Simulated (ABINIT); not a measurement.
## Quasiparticle gap of Ag3SI (Pm-3m) in ABINIT

It takes space group Pm-3m (No. 221, cubic). Conventional cell: a = 4.890 Å, b = 4.890 Å, c = 4.890 Å, α = 90.00°, β = 90.00°, γ = 90.00°. Ag has 2 S at 2.45 Å and 4 I at 3.46 Å and 8 Ag at 3.46 Å nearest. Nearest to S lie 6 Ag at 2.45 Å. Nearest to I lie 12 Ag at 3.46 Å. Farther neighbours and most contacts between anions are not listed.

```xyz
5
Lattice="4.8900 0.0000 0.0000 0.0000 4.8900 0.0000 0.0000 0.0000 4.8900" Properties=species:S:1:pos:R:3 pbc="T T T"
Ag    2.4450    2.4450    0.0000
Ag    0.0000    2.4450    2.4450
Ag    2.4450    0.0000    2.4450
S     2.4450    2.4450    2.4450
I     0.0000    0.0000    0.0000
```

```yaml
method: RPA screening on PBEsol with spin-orbit coupling, plane waves, norm-conserving pseudopotentials (and 2 further levels or steps)
program: ABINIT 10.8.3
settings_of_one_run: cutoff 37 Ha, PseudoDojo fully relativistic 0.4 standard, norm-conserving, ngkpt (2, 2, 2), nband 184, ecuteps 3.6 Ha, shiftk (0, 0, 0), symchi 1, awtr 1, frequency ppm, 2×2×2 k-mesh
cost: 5 runs, 23 min in all on 4 MPI ranks of Arm Neoverse V1, shared host (the runs of this entry)
notes: The program’s warnings: Neglecting <n,k|[Vnl,iqr]|m,k>. The cell and positions come from the Crystallography Open Database and are kept as given unless a step says otherwise. Limits: mesh may overstate the screening; screening head approximate; d shell near the gap, gap tends to lie low. Only 2 of the mesh’s irreducible points were corrected, so a valley elsewhere could overtake. Bands and cutoff are finite, so the gap is not at the basis limit. The miss can reach some tenths of an eV and take either sign; the mesh is an error of its own. The 2×2×2 mesh is coarse for this cell, which bears on the long-range parts of exchange and screening. The RPA ε∞ on this mesh reaches over 25; with a narrow direct gap a coarse mesh can overstate it, and the correction is then too small.
pbesol_gap: 0.49 eV, indirect
g0w0_gap_on_the_mesh: 1.19 eV
gw_settings: 2×2×2 mesh, 184 bands, screening to 98 eV, Godby-Needs plasmon pole
```

G0W0 moves the gap on the mesh from 0.49 eV to 1.19 eV (+0.70 eV), with Z of 0.79 and 0.80 at the edges. Local fields lower the RPA ε∞ on this mesh from 27.93 to 26.20; a Γ-centred mesh this coarse tends to raise both, most where the direct gap is narrow, while a short band sum lowers them.

[Paths, hosts, dates, memory and timing lines, banners, echoed tables and standing remarks are left out of the program output.]

[Logs are printed without paths, hosts, clocks, repeated set-up lines and the standing remarks that a program may print on its own settings, such as how far it seeks lower states.]

[Runs of the session that timed out or met a known fault of the program may be left out.]

[Hosts, paths, dates, database ids (printed as entryN), source tags and the programs' standing remarks are cut or masked in the printed files.]

[G0W0 gaps are taken among the corrected bands and points alone; a level outside them can change the order at an edge.]

[Where the unnamed code stands beside ABINIT at settings called matched, ABINIT's density can come from a denser mesh and the files from another edition; pairs whose starting gaps differed by over 0.03 eV were left out, so agreement reads better than it is.]
